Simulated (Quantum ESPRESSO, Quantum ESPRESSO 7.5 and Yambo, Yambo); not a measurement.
## Cu2O (Cuprite): G0W0 on several meshes in Yambo

How does the mesh move the gap of Cu2O (Cuprite)?

Program: Quantum ESPRESSO 7.5 and Yambo 5.3.0. Level of theory: LDA and many-body steps on it, plane waves. Results are calculated unless marked as measured.

The database entry behind the starting cell differs from later determinations by our own check (0.1 to 0.3 % short, probably kX units), so it need not match the best structure at ambient conditions.

In doubt: a PseudoDojo file used here is known to give poor structures and forces, which bears on pressures, cells, forces and phonons.

### 1. Starting point

It takes space group Pn-3m (No. 224, cubic). Conventional cell: a = 4.260 Å, b = 4.260 Å, c = 4.260 Å, α = 90.00°, β = 90.00°, γ = 90.00°. Nearest to Cu lie 2 O at 1.84 Å. O has 4 Cu at 1.84 Å nearest. Farther neighbours and most contacts between anions are not listed.

The cell and positions come from the Crystallography Open Database and are kept as given unless a step says otherwise.

### 2. Empty states on the mesh, 2×2×2 mesh, 125 bands

This step: Quantum ESPRESSO 7.5; DFT, LDA, plane waves, norm-conserving pseudopotentials.

The sums over transitions need many empty states on a uniform mesh; this step solves for them.

Contents of pw.in:

```
&control
  calculation = 'nscf'
  prefix = 'x'
  outdir = 'o'
  pseudo_dir = 'pseudo'
/
&system
  ibrav = 0
  nat = 6
  ntyp = 2
  ecutwfc = 76.0
  nbnd = 125
  force_symmorphic = .true.
/
&electrons
  conv_thr = 1e-9
  electron_maxstep = 80
  diago_full_acc = .true.
  diago_thr_init = 5e-6
/
ATOMIC_SPECIES
  Cu 63.546 Cu.upf
  O 15.999 O.upf
CELL_PARAMETERS angstrom
  4.2600000000 0.0000000000 0.0000000000
  0.0000000000 4.2600000000 0.0000000000
  0.0000000000 0.0000000000 4.2600000000
ATOMIC_POSITIONS crystal
  Cu 0.2500000000 0.2500000000 0.2500000000
  Cu 0.2500000000 0.7500000000 0.7500000000
  Cu 0.7500000000 0.7500000000 0.2500000000
  Cu 0.7500000000 0.2500000000 0.7500000000
  O 0.0000000000 0.0000000000 0.0000000000
  O 0.5000000000 0.5000000000 0.5000000000
K_POINTS automatic
  2 2 2 0 0 0
```

On the command line:

```bash
$ OMP_NUM_THREADS=1 mpirun -n 8 pw.x -nk 4 -in pw.in > pw.out
```

The program printed:

```text
Program PWSCF v.7.5 starts

     This program is part of the open-source Quantum ESPRESSO suite
     for quantum simulation of materials; please cite
         "P. Giannozzi et al., J. Phys.:Condens. Matter 21 395502 (2009);
         "P. Giannozzi et al., J. Phys.:Condens. Matter 29 465901 (2017);
         "P. Giannozzi et al., J. Chem. Phys. 152 154105 (2020);
     in publications or presentations arising from this work. More details at

     Atomic positions and unit cell read from directory:
     o/x.save/

     Message from routine setup:
[...]
-100.3326-100.3326-100.3325-100.3325 -58.3678 -58.3678 -58.3597 -58.3597
[...]
36.1302  36.1302  37.4263  37.4263  38.9793  38.9793  39.0690  39.0690
     [... 4 further rows ...]
    58.6877  58.6877  58.7962  58.7962  60.1796  60.1796  62.4070  62.4071
    62.7229  62.7229  63.3226  63.3226  63.4793

          k =-0.5000-0.5000-0.5000 (  5904 PWs)   bands (ev):

     highest occupied, lowest unoccupied level (ev):    10.9200   11.4279

     XML data file, pseudopotentials, collected wavefunctions

=------------------------------------------------------------------------------=
   JOB DONE.
=------------------------------------------------------------------------------=
```

Elapsed: 3.4 s, on 8 MPI ranks of Arm Neoverse V2, shared host; peak memory 0.64 GiB.

Numbers from this step:

| Item | Value |
| --- | --- |
| gap | 0.5079 eV |
| k of the valence top | 0, 0, 0 |
| k of the conduction bottom | 0, 0, 0 |
| least direct gap | 0.5079 eV |
| k points computed | 4 |
| lowest point of the top converged band, above the valence top | 52.5594 eV |

On this mesh the gap is 0.508 eV.

The density comes from a self-consistent run that is not shown.

### 3. Conversion and set-up

This step: Yambo 5.3.0; conversion and set-up on LDA, plane waves, norm-conserving pseudopotentials.

The states are converted to the many-body program's format and the q mesh is built.

On the command line:

```bash
$ (cd o/x.save; p2y > p2y.log; mv SAVE ../..); yambo > setup.log
```

The program printed:

```text
 Yambo, version 5.3.0

 [02] CORE Variables Setup
 =========================

  [02.01] Unit cells
  ==================

  Cell kind             :  CUB
  Atoms in the cell     :  Cu  O
  number of Cu atoms    :   4
  number of O  atoms    :  2

  List of atomic masses
  Mass of Cu    :  63.54600
  Mass of O     :  15.99900

  List of atomic coordinates    : [cc]
  Cu1       :  2.012558  2.012558  2.012558  order 1
  Cu2       :  2.012558  6.037675  6.037675  order 2
  Cu3       :  6.037675  6.037675  2.012558  order 3
  Cu4       :  6.037675  2.012558  6.037675  order 4
[...]
[03] Transferred momenta grid and indexing
 ==========================================

 IBZ Q-points                                      :   4
 BZ  Q-points                                      :   8

 K/Q-points units:
 rlu = crystal or reduced units; cc = cartesian coordinates; iku = interal k-units

 Q [1]          [rlu]:  0.000000  0.000000  0.000000
 Q [2]          [rlu]:  0.000000  0.000000 -0.500000
 Q [3]          [rlu]:  0.000000 -0.500000 -0.500000
 Q [4]          [rlu]: -0.500000 -0.500000 -0.500000

  [03.01] X indexes
  =================

   [03.01.01] Sigma indexes
   ========================

 [06] Game Over & Game summary
```

### 4. 2×2×2

G0W0 replaces the xc potential by the self-energy, built once from these orbitals. Only a window of levels is corrected, while the sums run over the empty bands that the input names.

This step: G0W0 on LDA, plane waves, norm-conserving pseudopotentials.

Contents of gw13.in:

```
HF_and_locXC
gw0
dyson
ppa
em1d
rim_cut
RandQpts= 1000000
RandGvec= 1 RL
EXXRLvcs= 76 Ry
VXCRLvcs= 304 Ry
Chimod= "HARTREE"
% BndsRnXp
 1 | 125 |
%
NGsBlkXp= 9 Ry
% LongDrXp
 1 | 1 | 1 |
%
% GbndRnge
 1 | 125 |
%
DysSolver= "n"
ExtendOut
PPAPntXp= 27.21138 eV
% QPkrange
 1 | 1 | 43 | 46 |
%
```

On the command line:

```bash
$ OMP_NUM_THREADS=2 mpirun -n 4 yambo -F gw13.in -J gw13 -C gw13 > gw13.log
```

The program printed:

```text
 Yambo, version 5.3.0

 [02] CORE Variables Setup
 =========================

  [... cell, symmetries and grids as in the set-up ...]

  [02.05] Energies & Occupations
  ==============================

  [X] === General ===
  [X] Electronic Temperature                        :  0.000000  0.000000 [eV K]
  [X] Bosonic    Temperature                        :  0.000000  0.000000 [eV K]
  [X] Finite Temperature mode                       : no
  [X] El. density                                   :  0.11383E+25 [cm-3]
  [X] Fermi Level                                   :  10.91996 [eV]

  [X] === Gaps and Widths ===
  [X] Conduction Band Min                           :  0.507931 [eV]
  [X] Valence Band Max                              :  0.000000 [eV]
  [X] Filled Bands                                  :   44
  [X] Empty Bands                                   :   45  125
  [X] Direct Gap                                    :  0.507931 [eV]
  [X] Direct Gap localized at k                     :  1
  [X] Indirect Gap                                  :  0.507931 [eV]
  [X] Indirect Gap between kpts                     :  1  1
  [X] Last valence band width                       :  0.668997 [eV]
  [X] 1st conduction band width                     :  1.887473 [eV]

 [03] Transferred momenta grid and indexing
 ==========================================

 IBZ Q-points                                      :   4
 BZ  Q-points                                      :   8

 K/Q-points units:
 rlu = crystal or reduced units; cc = cartesian coordinates; iku = interal k-units

 Q [1]          [rlu]:  0.000000  0.000000  0.000000
 Q [2]          [rlu]:  0.000000  0.000000 -0.500000
 Q [3]          [rlu]:  0.000000 -0.500000 -0.500000
 Q [4]          [rlu]: -0.500000 -0.500000 -0.500000

 [04] Coloumb potential Random Integration (RIM)
 ===============================================

  [04.01] RIM initialization
  ==========================

  * Diagonal components only detected *

  8 x (sBL volume)        :  0.475460 [a.u.]
  sBZ random points       :  1000000
  Points outside the sBZ  :   7992674
  RL volume               :  0.475460 [a.u.]
  Integrated volume       :  0.475896 [a.u.]

  [04.02] RIM integrals
  =====================

  Gamma point sphere radius             :  0.141576 [a.u.]
  Points outside the sphere             :   799758
  [Int_sBZ(q=0) 1/q^2]*(Vol_sBZ)^(-1/3) =:  7.677921
                                 should be <:  7.795600

  Summary of Coulomb integrals for non-metallic bands |Q|[au] RIM/Bare

  Q [1] 0.100000E-4 0.984904 * Q [2] 0.390249 1.050915
  Q [3] 0.551895 1.050386 * Q [4] 0.675930 1.035977

 [05] Dipoles
 ============

  [05.01] Setup: observables and procedures
  =========================================

  [WARNING] [x,Vnl] slows the Dipoles computation. To neglect it rename the ns.kb_pp file

 [06] Dynamic Dielectric Matrix (PPA)
 ====================================

 [WR./gw13//ndb.pp]--------------------------------------------------------------
  Brillouin Zone Q/K grids (IBZ/BZ)                :   4   8   4   8
  RL vectors                                       :   7153 [WF]
  Coulomb cutoff potential                         : none
  Electronic Temperature                           :  0.000000 [K]
  Bosonic    Temperature                           :  0.000000 [K]
  PPA    diel. fun.  energies                      : Slater exchange(X)+Perdew & Wang(C)
  wavefunctions                                    : Slater exchange(X)+Perdew & Wang(C)
  Global Gauge                                     : length
  X matrix size                                    :  257
  X band range                                     :    1  125
  X e/h energy range                               : -1.000000 -1.000000 [eV]
  X Time ordering                                  : R
  X Hxc Kernel                                     : HARTREE
  X Drude frequency                                :  0.000000  0.000000
  X poles                                          :  100.0000 [o/o]
  RL vectors in the sum                            :   7153
  [r,Vnl] included                                 : yes
  Field direction                                  :  0.577350E-5  0.577350E-5  0.577350E-5
  BZ energy Double Grid                            : no
  BZ energy DbGd points                            : 0
  BZ Q point size factor                           : -1.000000
  X Optical Averaged directions                    : none

 [07] Local Exchange-Correlation + Non-Local Fock
 ================================================

 [VXC] Plane waves :   46753
 [EXS] Plane waves :   5887

 QP @ state[ 1 ] K range:  1  1
 QP @ state[ 1 ] b range:   43   46

 [xc] Functional : Slater exchange(X)+Perdew & Wang(C)
 [xc] LIBXC used to calculate xc functional
  PP Number of Atomic Species                      :  2
  NLCC RL compoments                               :   46753
  PP Number of Atomic Species                      :  2
  NLCC RL compoments                               :   46753

 [xc] E_xc :  -76.27007 [Ha]
      E_xc :  -152.5401 [Ry]

  Local XC kind (lXC) : Slater exchange(X)+Perdew & Wang(C)
  Non-Local XC kind (nlXC) : Hartree-Fock

  Corrections @ K [1] :  [eV]
 <43|nlXC|43> = -35.23529  0.44491E-17 <43|lXC|43> = -29.30209 -0.75527E-15
 <44|nlXC|44> = -35.23528  0.16206E-16 <44|lXC|44> = -29.30208  0.000000
 <45|nlXC|45> = -25.36396 -0.29863E-18 <45|lXC|45> = -27.94549 -0.15105E-14
 <46|nlXC|46> = -5.864650  0.69855E-19 <46|lXC|46> = -10.36027  0.29503E-16

 [08] Dyson equation: Newton solver
 ==================================

  [08.01] G0W0 (W PPA)
  ====================

  [  GW  ] Bands range     :    1  125
  [GW/PPA] G damping       :  0.100000 [eV]

  QP @ state[ 1 ] K range:  1  1
  QP @ state[ 1 ] b range:   43   46

   Sc/G bands                                       :    1  125
   Sc/G damping                                     :  0.100000 ev
   Sc bands terminator                              : no
   Sx RL components                                 :   5887

   QP @ state[ 1 ] K range                          :  1  1
   QP @ state[ 1 ] b range                          :   43   46
   GF energies kind                                 : Slater exchange(X)+Perdew & Wang(C)
   GF WF`s kind                                     : Slater exchange(X)+Perdew & Wang(C)
   Xs energies kind                                 : Slater exchange(X)+Perdew & Wang(C)
   Xs WF`s kind                                     : Slater exchange(X)+Perdew & Wang(C)

 [11] Game Over & Game summary
```

Numbers from this step:

```yaml
g0w0_gap_on_the_points_computed: 1.159 eV
starting_gap_on_the_mesh: 0.5079 eV
k_of_the_valence_top: 0, 0, 0
k_of_the_conduction_bottom: 0, 0, 0
least_direct_g0w0_gap_on_the_computed_points: 1.159 eV
z_at_the_valence_top: 0.7286
z_at_the_conduction_bottom: 0.7370
```

The gap on the mesh goes from 0.51 eV to 1.16 eV, a correction of +0.65 eV.

### 5. Empty states on the mesh, 6×6×6 mesh, 125 bands

This step: Quantum ESPRESSO 7.5; DFT, LDA, plane waves, norm-conserving pseudopotentials.

pw.in: that of step 2 with these lines changed.

```diff
@@ -35,2 +35,2 @@
 K_POINTS automatic
-  2 2 2 0 0 0
+  6 6 6 0 0 0
```

On the command line:

```bash
$ OMP_NUM_THREADS=1 mpirun -n 8 pw.x -nk 4 -in pw.in > pw.out
```

The program printed:

```text
[banner, memory and clock lines left out]
Program PWSCF v.7.5 starts

     Atomic positions and unit cell read from directory:
     o/x.save/

     Message from routine setup:
     using ibrav=0 with symmetry is DISCOURAGED, use correct ibrav instead

     bravais-lattice index     =            0
     lattice parameter (alat)  =       8.0502  a.u.
     unit-cell volume          =     521.7055 (a.u.)^3
     number of atoms/cell      =            6
     number of atomic types    =            2
     number of electrons       =        88.00
[...]
60.6126  62.4503  62.4503  63.6510  63.6510

          k = 0.0000 0.0000 0.3333 (  5810 PWs)   bands (ev):

  -100.3334-100.3325-100.3321-100.3321 -58.3702 -58.3627 -58.3598 -58.3598
[...]
37.6980  37.6980  38.7283  39.1448  39.3283  39.3283  40.4927  41.4811
     [... 4 further rows ...]
    57.5895  57.9259  57.9259  57.9983  59.7580  61.1032  61.4444  61.4444
    62.0725  62.8493  62.8493  63.4692  64.2380

          k = 0.0000 0.0000-0.5000 (  5846 PWs)   bands (ev):

     [... further k-points ...]

     highest occupied, lowest unoccupied level (ev):    10.9200   11.4279

     XML data file, pseudopotentials, collected wavefunctions
```

It took 14 s on 8 MPI ranks; peak memory 0.64 GiB.

This step gave:

- gap: 0.5079 eV
- k of the valence top: 0, 0, 0
- k of the conduction bottom: 0, 0, 0
- least direct gap: 0.5079 eV
- k points computed: 20
- lowest point of the top converged band, above the valence top: 52.5594 eV

On this mesh the gap is 0.508 eV.

(Continued in part 2 of 2.)

[Paths, hosts, dates, memory and timing lines, banners, echoed tables and standing remarks are left out of the program output.]

[Logs are printed without paths, hosts, clocks, repeated set-up lines and the standing remarks that a program may print on its own settings, such as how far it seeks lower states.]

[Runs of the session that timed out or met a known fault of the program may be left out.]

[Hosts, paths, dates, database ids (printed as entryN), source tags and the programs' standing remarks are cut or masked in the printed files.]
